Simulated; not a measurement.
# The (100) face of bcc Ta (8-atom slab): surface electronic structure

How far below the vacuum do the levels of the (100) face of bcc Ta (8-atom slab) lie, and where along the normal do they sit? Spin–orbit coupling is left out of the bands unless a step names it.

Program: an electronic-structure code. Level of theory: DFT, PBEsol, plane-wave PAW, scalar-relativistic; PAW set soft_1. Results are calculated unless marked as measured.

Most raw output is cut from this account.

## 1. Set-up

The cell holds 8 atoms: 8 Ta. Its edges and angles: a = 3.303 Å, b = 3.303 Å, c = 24.559 Å, α = 90.0°, β = 90.0°, γ = 90.0°. It derives from Ta. How the cell was made: stoichiometric; both faces alike. Regions: L1, 1 atom (1 Ta); L2, 1 atom (1 Ta); L3, 1 atom (1 Ta); mid, 2 atoms (2 Ta); rest, 3 atoms (3 Ta). Vacuum lies along c.

## 2. Relaxation

The cut or typed positions aren't at rest, and spectra shift with geometry, so the relaxation comes first. 2 atoms are held to stand for the bulk.

Contents of input.yaml:

```yaml
crystal:
  lattice:
    - [3.30256, 0.0, 0.0]
    - [0.0, 3.30256, 0.0]
    - [0.0, 0.0, 24.55896]
  atoms:
    - { symbol: Ta, position: [1.0, 1.0, 0.735330812] }
    - { symbol: Ta, position: [0.5, 0.5, 0.668093437] }
    - { symbol: Ta, position: [1.0, 1.0, 0.600856062] }
    - { symbol: Ta, position: [0.5, 0.5, 0.533618687] }
    - { symbol: Ta, position: [1.0, 1.0, 0.466381313] }
    - { symbol: Ta, position: [0.5, 0.5, 0.399143938] }
    - { symbol: Ta, position: [1.0, 1.0, 0.331906563] }
    - { symbol: Ta, position: [0.5, 0.5, 0.264669188] }
kpoints:
  mp_grid: { grid: [10, 10, 1] }
scf:
  occupations: { method: fermi_dirac, width: 0.05 }
  n_extra_bands: 8
hamiltonian:
  xc: pbesol
  pseudopotentials: { kind: paw, paw: { folder: soft_1 }, xc_functional: pbe }
output:
  forces: true
  write_potential: true
  volumetric_format: []
relax:
  f_tol: 0.03
  max_steps: 45
  constraints: [{ sites: [3, 4] }]
```

Command:

```
dft run input.yaml --threads 8 --pin off --max-ram 22528MiB --backend cpu --events-out ev --progress --plain --runs-dir out
```

Run time: 13 s. Hardware: 8 threads of Intel Xeon at 2.80GHz (Skylake/Cascade Lake), shared host; peak memory 1.1 GiB; 94 s of CPU time.

Step by step:

| step | energy less that of the first step (eV) | largest force component (eV/Å) |
| --- | --- | --- |
| 1 | 0.0000 | 1.6522 |
| 2 | -0.3631 | 0.8656 |
| 3 | -0.3956 | 0.3372 |
| 4 | -0.4362 | 0.0574 |
| 5 | -0.4367 | 0.0044 |

The run keeps the 16 symmetry operations that it works with, so distortions that break them were not tested.

The atoms that moved most (Å):

| atom | dx | dy | dz | length |
| --- | --- | --- | --- | --- |
| Ta8 | 0.000 | 0.000 | 0.237 | 0.237 |
| Ta1 | 0.000 | 0.000 | -0.237 | 0.237 |
| Ta3 | 0.000 | 0.000 | 0.015 | 0.015 |
| Ta6 | 0.000 | 0.000 | -0.015 | 0.015 |

This step gave:

| Item | Value |
| --- | --- |
| free energy | -78455.5380 eV |
| energy at zero smearing | -78455.5040 eV |
| smearing term TS | 0.06798 eV |
| Fermi energy | 8.257 eV |
| symmetry operations | 16 |
| work function, upper face | 3.866 eV |
| work function, lower face | 3.866 eV |

The relaxation ends 55 meV an atom lower, with a largest force component of 0.0044 eV/Å on the free atoms.

## 3. Layer-resolved bands, DOS and potential

The main run: bands along the zone's path, each state's share in the top and middle regions, the DOS and the planar potential.

Contents of input.yaml:

```yaml
crystal:
  lattice:
    - [3.30256, 0.0, 0.0]
    - [0.0, 3.30256, 0.0]
    - [0.0, 0.0, 24.55896]
  atoms:
    - { symbol: Ta, position: [1.0, 1.0, 0.7256981381] }
    - { symbol: Ta, position: [0.5, 0.5, 0.6679971872] }
    - { symbol: Ta, position: [1.0, 1.0, 0.6014566311] }
    - { symbol: Ta, position: [0.5, 0.5, 0.533618687] }
    - { symbol: Ta, position: [1.0, 1.0, 0.466381313] }
    - { symbol: Ta, position: [0.5, 0.5, 0.3985433689] }
    - { symbol: Ta, position: [1.0, 1.0, 0.3320028128] }
    - { symbol: Ta, position: [0.5, 0.5, 0.2743018619] }
kpoints:
  mp_grid: { grid: [12, 12, 1] }
scf:
  occupations: { method: fermi_dirac, width: 0.05 }
  n_extra_bands: 10
hamiltonian:
  xc: pbesol
  pseudopotentials: { kind: paw, paw: { folder: soft_1 }, xc_functional: pbe }
output:
  forces: true
  write_potential: true
  volumetric_format: []
  dos:
    projected: true
    de: 0.05
    e_range: [-30, 12]
    method: { smearing: { sigma: 0.15, scheme: gaussian } }
  eigenstates:
    kpoints:
      - [0.5, 0.5, 0.0]
      - [0.475, 0.475, 0.0]
      - [0.45, 0.45, 0.0]
      - [0.425, 0.425, 0.0]
      - [0.4, 0.4, 0.0]
      - [0.375, 0.375, 0.0]
      # [... 40 more points ...]
      - [0.5, 0.42857143, 0.0]
      - [0.5, 0.46428571, 0.0]
    e_range: [-8.0, 4.0]
    unfold:
      supercell_matrix: [[1, 0, 0], [0, 1, 0], [0, 0, 1]]
      layers:
        axis: 3
        edges: [0.111429, 0.365273, 0.409028, 0.590972, 0.634727, 0.888571]
```

Run time: 11 s. Hardware: 8 threads; peak memory 1.3 GiB; 77 s of CPU time.

This step gave:

```yaml
free_energy: -78455.5264 eV
energy_at_zero_smearing: -78455.4925 eV
smearing_term_ts: 0.06771 eV
fermi_energy: 8.268 eV
zero_of_energy: Fermi level
share_of_occupied_states_in_no_projected_shell: 0.0165 of the occupied states in the window
dos_at_the_fermi_level: 8.149 states/eV/cell
work_function_upper_face: 3.864 eV
work_function_lower_face: 3.864 eV
```

A(k,E), total over k along the path and E. Zero: Fermi level.

Ten even steps from '_' (0.0 eV⁻¹) to '@' (11.5 eV⁻¹), each cell a mean:
```
..==::__..::..__....--::..::==::--++==--::::________..----..
____==..__........::--++**++--====::::::::::--..__::::::..__
::..__====::::::--==++######++--..::--::--====++==::::....::
..::..__::======++++**%%@@%%++====::::----::--==++--::..::..
....::..____..::==****++==++**==--==**--::::----::----::__..
::--::--::::--++++--==::::::==**++--::==++++------====----::
--==++********==--==..______..::******==--::::::--****++==--
@@%%@@@@@@@@++==--____________..::====++**##**++----==**##%%
%%%%##**++++==--::..................::======++####++++%%@@%%
::::------==++--..____________..........______....::==::::::
..::::--======++==----::..::::....::..__________..----::::..
____..::----::--++==--------======--::::......------::______
----::::..........--==------======--::::--======**==--------
..::::....__..__......------........::::--====++--::--::::..
::..........__..__..................::==++==--..________..::
__________....__..________________..::::____________________
____________..____..__________....__::______________________
______________..____..........____..________________________
______________....______________....________________________
________________......________....__________________________
__________________..............____________________________
____________________..........______________________________
```
Columns: k along the path (Å⁻¹) from 0 to 3.25; rows upwards: E (eV) from -7.7 to 2.03.

A(k,E), top over k along the path and E. Zero: Fermi level.

Values in eV⁻¹, 12 rows by 16 columns, each cell a mean:
```
0.84 1.27 0.70 0.67 0.54 0.86 1.05 0.99 1.30 1.26 0.79 0.56 0.39 0.56 1.28 0.74
0.34 0.88 1.73 1.69 1.91 1.99 2.62 2.15 1.08 0.69 0.78 0.89 1.59 1.56 0.80 0.34
0.47 0.37 0.35 0.65 1.21 1.80 1.86 2.10 1.43 1.02 0.96 0.97 0.78 0.86 0.54 0.48
1.40 1.61 1.37 1.31 1.19 0.83 0.24 0.41 1.49 2.08 1.54 1.07 0.80 0.95 1.58 1.41
2.17 2.19 2.22 1.44 0.68 0.26 0.23 0.25 0.45 0.81 1.44 1.81 1.95 1.75 1.92 2.16
0.75 0.88 1.32 1.75 1.02 0.54 0.38 0.42 0.51 0.44 0.21 0.15 0.29 1.02 0.96 0.75
0.62 0.63 0.59 0.59 1.15 1.28 1.03 1.15 1.27 0.93 0.93 1.02 1.20 1.19 0.72 0.62
0.51 0.49 0.41 0.32 0.33 0.58 0.87 0.76 0.48 0.63 0.86 1.13 1.06 0.45 0.45 0.51
0.06 0.06 0.19 0.36 0.31 0.14 0.22 0.18 0.22 0.44 0.57 0.25 0.08 0.04 0.04 0.06
0.02 0.02 0.02 0.22 0.30 0.33 0.33 0.34 0.30 0.36 0.06 0.03 0.02 0.02 0.02 0.02
0.01 0.01 0.01 0.03 0.29 0.30 0.12 0.21 0.37 0.09 0.02 0.02 0.01 0.01 0.01 0.01
0.01 0.01 0.01 0.01 0.05 0.26 0.42 0.35 0.11 0.01 0.01 0.01 0.01 0.01 0.01 0.01
```
Columns: k along the path (Å⁻¹) from 0 to 3.25; rows upwards: E (eV) from -7.7 to 2.03.

A(k,E), middle over k along the path and E. Zero: Fermi level.

Ten even steps from '_' (0.01 eV⁻¹) to '@' (4.65 eV⁻¹), each cell a mean:
```
________________....==--..::==::--====--::::________________
__________________::::==**==::::::..::::....::______________
--..____________....::======--::....::::--==----..______..--
..--::________....::==##%%##++====::::----::--::::..__::--..
....--::____....==**==::..::------++##==::::--==--::----__..
::::::==--::--****::........::------::==++++----==++++--::::
::::==++%%##%%++::::..________..----::......::::==##**==--::
++++##%%%%@@++--..______________..::::::--====++----++++==++
@@@@**==----==--..................__..::--::--======--**@@@@
::::::::....::--::____________..____....__________..::::::::
..::::----::::::--==--::::::::....::::____________..--::::..
______..::--..::--::::--------====--::::..______..--..______
................__::::::::::--::........::--==++##--........
..::::..____..__..__....::....____......--======::::----::..
::........__________..................====--::__________..::
__________..______________________....::____________________
____________..____..____________..__..______________________
______________..____..........____..________________________
______________..__________________..________________________
________________..______________..__________________________
__________________..__________..____________________________
____________________..........______________________________
```
Columns: k along the path (Å⁻¹) from 0 to 3.25; rows upwards: E (eV) from -7.7 to 2.03.

Peaks of A(k,E) at the labelled points: for each region the eleven nearest the zero at most, each over 6 % of that point's highest, and the highest may be left out; weight and spread sum the levels within three half widths or 0.3 eV, so near peaks share levels. Peaks of the spectral function, the first 40 of 81 rows:

| point | weight on | E (eV) | A (1/eV) | weight near the peak | rms spread of levels (eV) |
| --- | --- | --- | --- | --- | --- |
| M | total | -4.22 | 6.536 | 2 | 0 |
| M | total | -3.56 | 6.658 | 2 | 0 |
| M | total | -2.38 | 6.918 | 2 | 0 |
| M | total | -1.64 | 15.67 | 8 | 0.108 |
| M | total | -1.44 | 16.86 | 10 | 0.15 |
| M | total | -0.94 | 7.774 | 2 | 0 |
| M | total | -0.22 | 6.8 | 2 | 0 |
| M | total | 0.84 | 6.594 | 2 | 0 |
| M | top | -4.22 | 1.085 | 0.323 | 0 |
| M | top | -3.56 | 2.056 | 0.627 | 0 |
| M | top | -2.38 | 2.035 | 0.602 | 0 |
| M | top | -1.42 | 4.357 | 2.314 | 0.139 |
| M | top | -1.28 | 3.833 | 1.907 | 0.088 |
| M | top | -0.94 | 2.556 | 0.674 | 0 |
| M | top | -0.22 | 1.553 | 0.45 | 0 |
| M | top | 0.84 | 0.895 | 0.258 | 0 |
| M | middle | -4.22 | 3.037 | 0.947 | 0 |
| M | middle | -3.56 | 0.927 | 0.253 | 0 |
| M | middle | -2.38 | 2.63 | 0.76 | 0 |
| M | middle | -1.64 | 8.225 | 3.361 | 0.096 |
| M | middle | -1.46 | 4.814 | 3.531 | 0.118 |
| M | middle | -0.92 | 2.086 | 0.543 | 0 |
| M | middle | -0.22 | 2.399 | 0.71 | 0 |
| M | middle | 0.84 | 3.894 | 1.208 | 0 |
| Γ | total | -4.54 | 3.479 | 1 | 0 |
| Γ | total | -3.78 | 5.951 | 3 | 0.111 |
| Γ | total | -3.28 | 6.644 | 2 | 0.029 |
| Γ | total | -2.9 | 4.995 | 2 | 0.07 |
| Γ | total | -2.8 | 4.835 | 2 | 0.07 |
| Γ | total | -1.78 | 3.379 | 1 | 0 |
| Γ | total | -0.32 | 4.081 | 1 | 0 |
| Γ | total | 0.04 | 7.453 | 2 | 0.014 |
| Γ | total | 0.64 | 18.16 | 10 | 0.145 |
| Γ | total | 1.42 | 12.13 | 4 | 0.036 |
| Γ | top | -5.9 | 0.982 | 0.3 | 0 |
| Γ | top | -4.54 | 0.829 | 0.235 | 0 |
| Γ | top | -3.8 | 1.795 | 0.818 | 0.099 |
| Γ | top | -3.26 | 1.844 | 0.547 | 0.023 |
| Γ | top | -2.8 | 1.234 | 0.473 | 0.069 |
| Γ | top | -1.78 | 0.581 | 0.165 | 0 |

The DOS has structure finer than the step of the table below, so its rows give means over 0.5 eV, whole bins alone (the curve runs from -9.57 to 1.82 eV). Peaks (eV: height): total -3.17: 8.33, -1.57: 13.6, -0.88: 13.1, 0.62: 10.8; Ta 5d -3.08: 6.59, -1.57: 13.0, -0.88: 11.8, 0.62: 9.49; Ta 6s -5.47: 1.43, -4.28: 2.21, -3.27: 1.81, -0.07: 0.973; Ta 6p* -0.88: 0.549, -0.38: 0.646, 0.62: 0.813, 1.62: 0.792.

* holds the states left over by the projection beside any projected weight of its own. The DOS by E, zero at the Fermi level; means over each step; values in states/eV/cell:

| E (eV) | total | Ta 5d | Ta 6s | Ta 6p* |
| --- | --- | --- | --- | --- |
| -8.5 | 0 | 0 | 0 | 0 |
| -8.0 | 0.0257 | 4.2e-5 | 0.0254 | 2.4e-4 |
| -7.5 | 0.252 | 9.9e-4 | 0.248 | 0.00324 |
| -7.0 | 0.547 | 0.00800 | 0.528 | 0.0113 |
| -6.5 | 0.722 | 0.0261 | 0.676 | 0.0197 |
| -6.0 | 0.820 | 0.0606 | 0.734 | 0.0252 |
| -5.5 | 1.32 | 0.164 | 1.12 | 0.0432 |
| -5.0 | 1.44 | 0.333 | 1.06 | 0.0438 |
| -4.5 | 3.42 | 1.55 | 1.79 | 0.0823 |
| -4.0 | 4.78 | 3.04 | 1.65 | 0.0836 |
| -3.5 | 7.17 | 5.38 | 1.66 | 0.125 |
| -3.0 | 7.96 | 6.48 | 1.32 | 0.161 |
| -2.5 | 5.56 | 4.84 | 0.604 | 0.118 |
| -2.0 | 6.25 | 5.88 | 0.221 | 0.146 |
| -1.5 | 12.3 | 11.7 | 0.274 | 0.287 |
| -1.0 | 11.8 | 10.9 | 0.548 | 0.425 |
| -0.5 | 10.8 | 9.39 | 0.864 | 0.549 |
| 0.0 | 8.01 | 6.68 | 0.786 | 0.542 |
| 0.5 | 8.83 | 7.64 | 0.513 | 0.678 |
| 1.0 | 7.20 | 6.25 | 0.471 | 0.476 |
| 1.5 | 5.14 | 4.05 | 0.474 | 0.617 |

This run's widths, added to any smearing of the DOS itself: Gaussian 0.2 eV, Lorentzian 0.05 eV plus 0.05 an eV of depth. Intensity against binding energy, zero at the Fermi level; values in % of the maximum within 13 eV:

| binding energy (eV) | 21.2 eV | 100 eV | 150 eV | 1486.7 eV | 9251.7 eV |
| --- | --- | --- | --- | --- | --- |
| -1.0 | 0.963 | 0.969 | 1.02 | 0.984 | 1.05 |
| -0.5 | 1.92 | 1.92 | 2.02 | 1.96 | 2.08 |
| 0.0 | 35.2 | 35.0 | 37.0 | 36.1 | 38.6 |
| 0.5 | 81.4 | 80.9 | 84.1 | 82.9 | 86.6 |
| 1.0 | 94.7 | 94.5 | 95.9 | 95.3 | 97.0 |
| 1.5 | 99.3 | 99.1 | 99.2 | 99.3 | 99.3 |
| 2.0 | 52.3 | 53.4 | 53.5 | 52.2 | 52.8 |
| 2.5 | 43.2 | 43.5 | 45.8 | 44.2 | 47.1 |
| 3.0 | 53.1 | 53.8 | 58.6 | 55.0 | 61.2 |
| 3.5 | 43.9 | 45.8 | 51.4 | 46.1 | 54.0 |
| 4.0 | 25.7 | 26.9 | 33.0 | 28.2 | 36.5 |
| 4.5 | 13.8 | 15.3 | 21.6 | 16.4 | 25.2 |
| 5.0 | 4.73 | 5.94 | 10.2 | 6.46 | 12.6 |
| 5.5 | 2.47 | 3.67 | 7.74 | 4.10 | 9.93 |
| 6.0 | 1.30 | 2.19 | 5.14 | 2.49 | 6.72 |
| 6.5 | 0.780 | 1.53 | 4.00 | 1.77 | 5.34 |
| 7.0 | 0.495 | 1.06 | 2.92 | 1.25 | 3.96 |
| 7.5 | 0.336 | 0.637 | 1.64 | 0.748 | 2.23 |
| 8.0 | 0.250 | 0.354 | 0.706 | 0.394 | 0.909 |
| 8.5 | 0.200 | 0.243 | 0.388 | 0.259 | 0.470 |
| 9.0 | 0.166 | 0.192 | 0.281 | 0.202 | 0.331 |
| 9.5 | 0.141 | 0.158 | 0.221 | 0.166 | 0.256 |

Maxima picked by a test of local sharpness, so broad peaks and shoulders can be missing; peaks within 0.45 eV of a curve's cut are left out. Valence peaks, by row:

| photon energy (eV) | binding energy (eV) | height (% of the maximum within 13 eV) | main shell | its share (%) |
| --- | --- | --- | --- | --- |
| 21.2 | 3 | 53.15 | Ta 5d | 99.79 |
| 21.2 | 1.55 | 100 | Ta 5d | 99.88 |
| 21.2 | 0.9 | 96.51 | Ta 5d | 99.78 |
| 100 | 3.05 | 54.01 | Ta 5d | 96.57 |
| 100 | 1.55 | 100 | Ta 5d | 99.43 |
| 100 | 0.9 | 96.44 | Ta 5d | 98.82 |
| 150 | 3.1 | 59.18 | Ta 5d | 86.78 |
| 150 | 1.55 | 100 | Ta 5d | 97.82 |
| 150 | 0.9 | 98.34 | Ta 5d | 95.58 |
| 150 | 0.45 | 84.27 | Ta 5d | 93.52 |
| 1487 | 3 | 55.09 | Ta 5d | 96.1 |
| 1487 | 1.55 | 100 | Ta 5d | 99.3 |
| 1487 | 0.9 | 97.32 | Ta 5d | 98.59 |
| 1487 | 0.45 | 83.01 | Ta 5d | 97.9 |
| 9252 | 3.1 | 61.9 | Ta 5d | 82.99 |
| 9252 | 1.55 | 100 | Ta 5d | 97.06 |
| 9252 | 0.9 | 99.64 | Ta 5d | 94.18 |
| 9252 | 0.45 | 86.98 | Ta 5d | 91.47 |

The planar mean, electrostatic potential oscillates, so the rows of the table below give means over windows of 1.64 Å about each position, cut where the curve ends. Its maxima inside the range that stand out by 2 % of the span (Å: eV): 7.5: -10.4, 9.0: -7.10, 10.6: -6.54, 12.3: -6.61, 13.9: -6.54, 15.6: -7.10, 17.1: -10.4. Its minima: 6.8: -12.9, 8.0: -12.5, 9.8: -12.2, 11.5: -12.0, 13.1: -12.0, 14.7: -12.2, 16.5: -12.5, 17.7: -12.9.

From the Fermi level. The planar mean, electrostatic potential by z; means over each step:

| z (Å) | planar mean, electrostatic potential (eV) |
| --- | --- |
| 0.82 | 3.86 |
| 2.46 | 3.86 |
| 4.10 | 3.64 |
| 5.74 | -2.32 |
| 7.38 | -11.7 |
| 9.02 | -9.79 |
| 10.66 | -9.40 |
| 12.30 | -9.42 |
| 13.94 | -9.41 |
| 15.58 | -9.79 |
| 17.22 | -11.7 |
| 18.86 | -1.96 |
| 20.50 | 3.66 |
| 22.14 | 3.86 |
| 23.78 | 3.86 |

Shapes are the site's partial DOS without matrix elements, which overweights lines from ligand s bands. Table of intensity, Ta L-beta5 by emission energy less the core level's binding energy, zero at the Fermi level; read off at these points:

| emission energy less the core level's binding energy (eV) | intensity, Ta L-beta5 (% of the unpolarised maximum) |
| --- | --- |
| -9.57 | 12.0 |
| -9.28 | 12.9 |
| -8.97 | 14.0 |
| -8.68 | 15.2 |
| -8.38 | 16.5 |
| -8.07 | 18.0 |
| -7.78 | 19.7 |
| -7.47 | 21.7 |
| -7.17 | 23.9 |
| -6.88 | 26.3 |
| -6.58 | 29.2 |
| -6.28 | 32.4 |
| -5.97 | 36.0 |
| -5.67 | 40.0 |
| -5.38 | 44.5 |
| -5.08 | 49.4 |
| -4.78 | 54.6 |
| -4.47 | 60.2 |
| -4.17 | 65.9 |
| -3.98 | 69.8 |
| -3.67 | 75.5 |
| -3.38 | 80.9 |
| -3.08 | 86.0 |
| -2.77 | 90.6 |
| -2.48 | 94.5 |
| -2.17 | 97.4 |
| -1.88 | 99.4 |
| -1.57 | 100.0 |
| -1.27 | 99.2 |
| -0.97 | 96.9 |
| -0.68 | 93.1 |
| -0.38 | 88.0 |
| -0.07 | 81.9 |
| 0.03 | 79.7 |
| 0.23 | 75.2 |
| 0.53 | 68.2 |
| 0.82 | 61.4 |
| 1.12 | 55.0 |
| 1.43 | 49.1 |

(Continued in part 2 of 2.)

[Logs are printed without paths, hosts, clocks, repeated set-up lines and the standing remarks that a program may print on its own settings, such as how far it seeks lower states.]

[Hosts, paths, dates, database ids (printed as entryN), source tags and the programs' standing remarks are cut or masked in the printed files.]

[Maps of the electrostatic potential energy from the program leave out the sawtooth potential of an applied field or a dipole correction, so their vacuum need not be flat; work functions include it.]
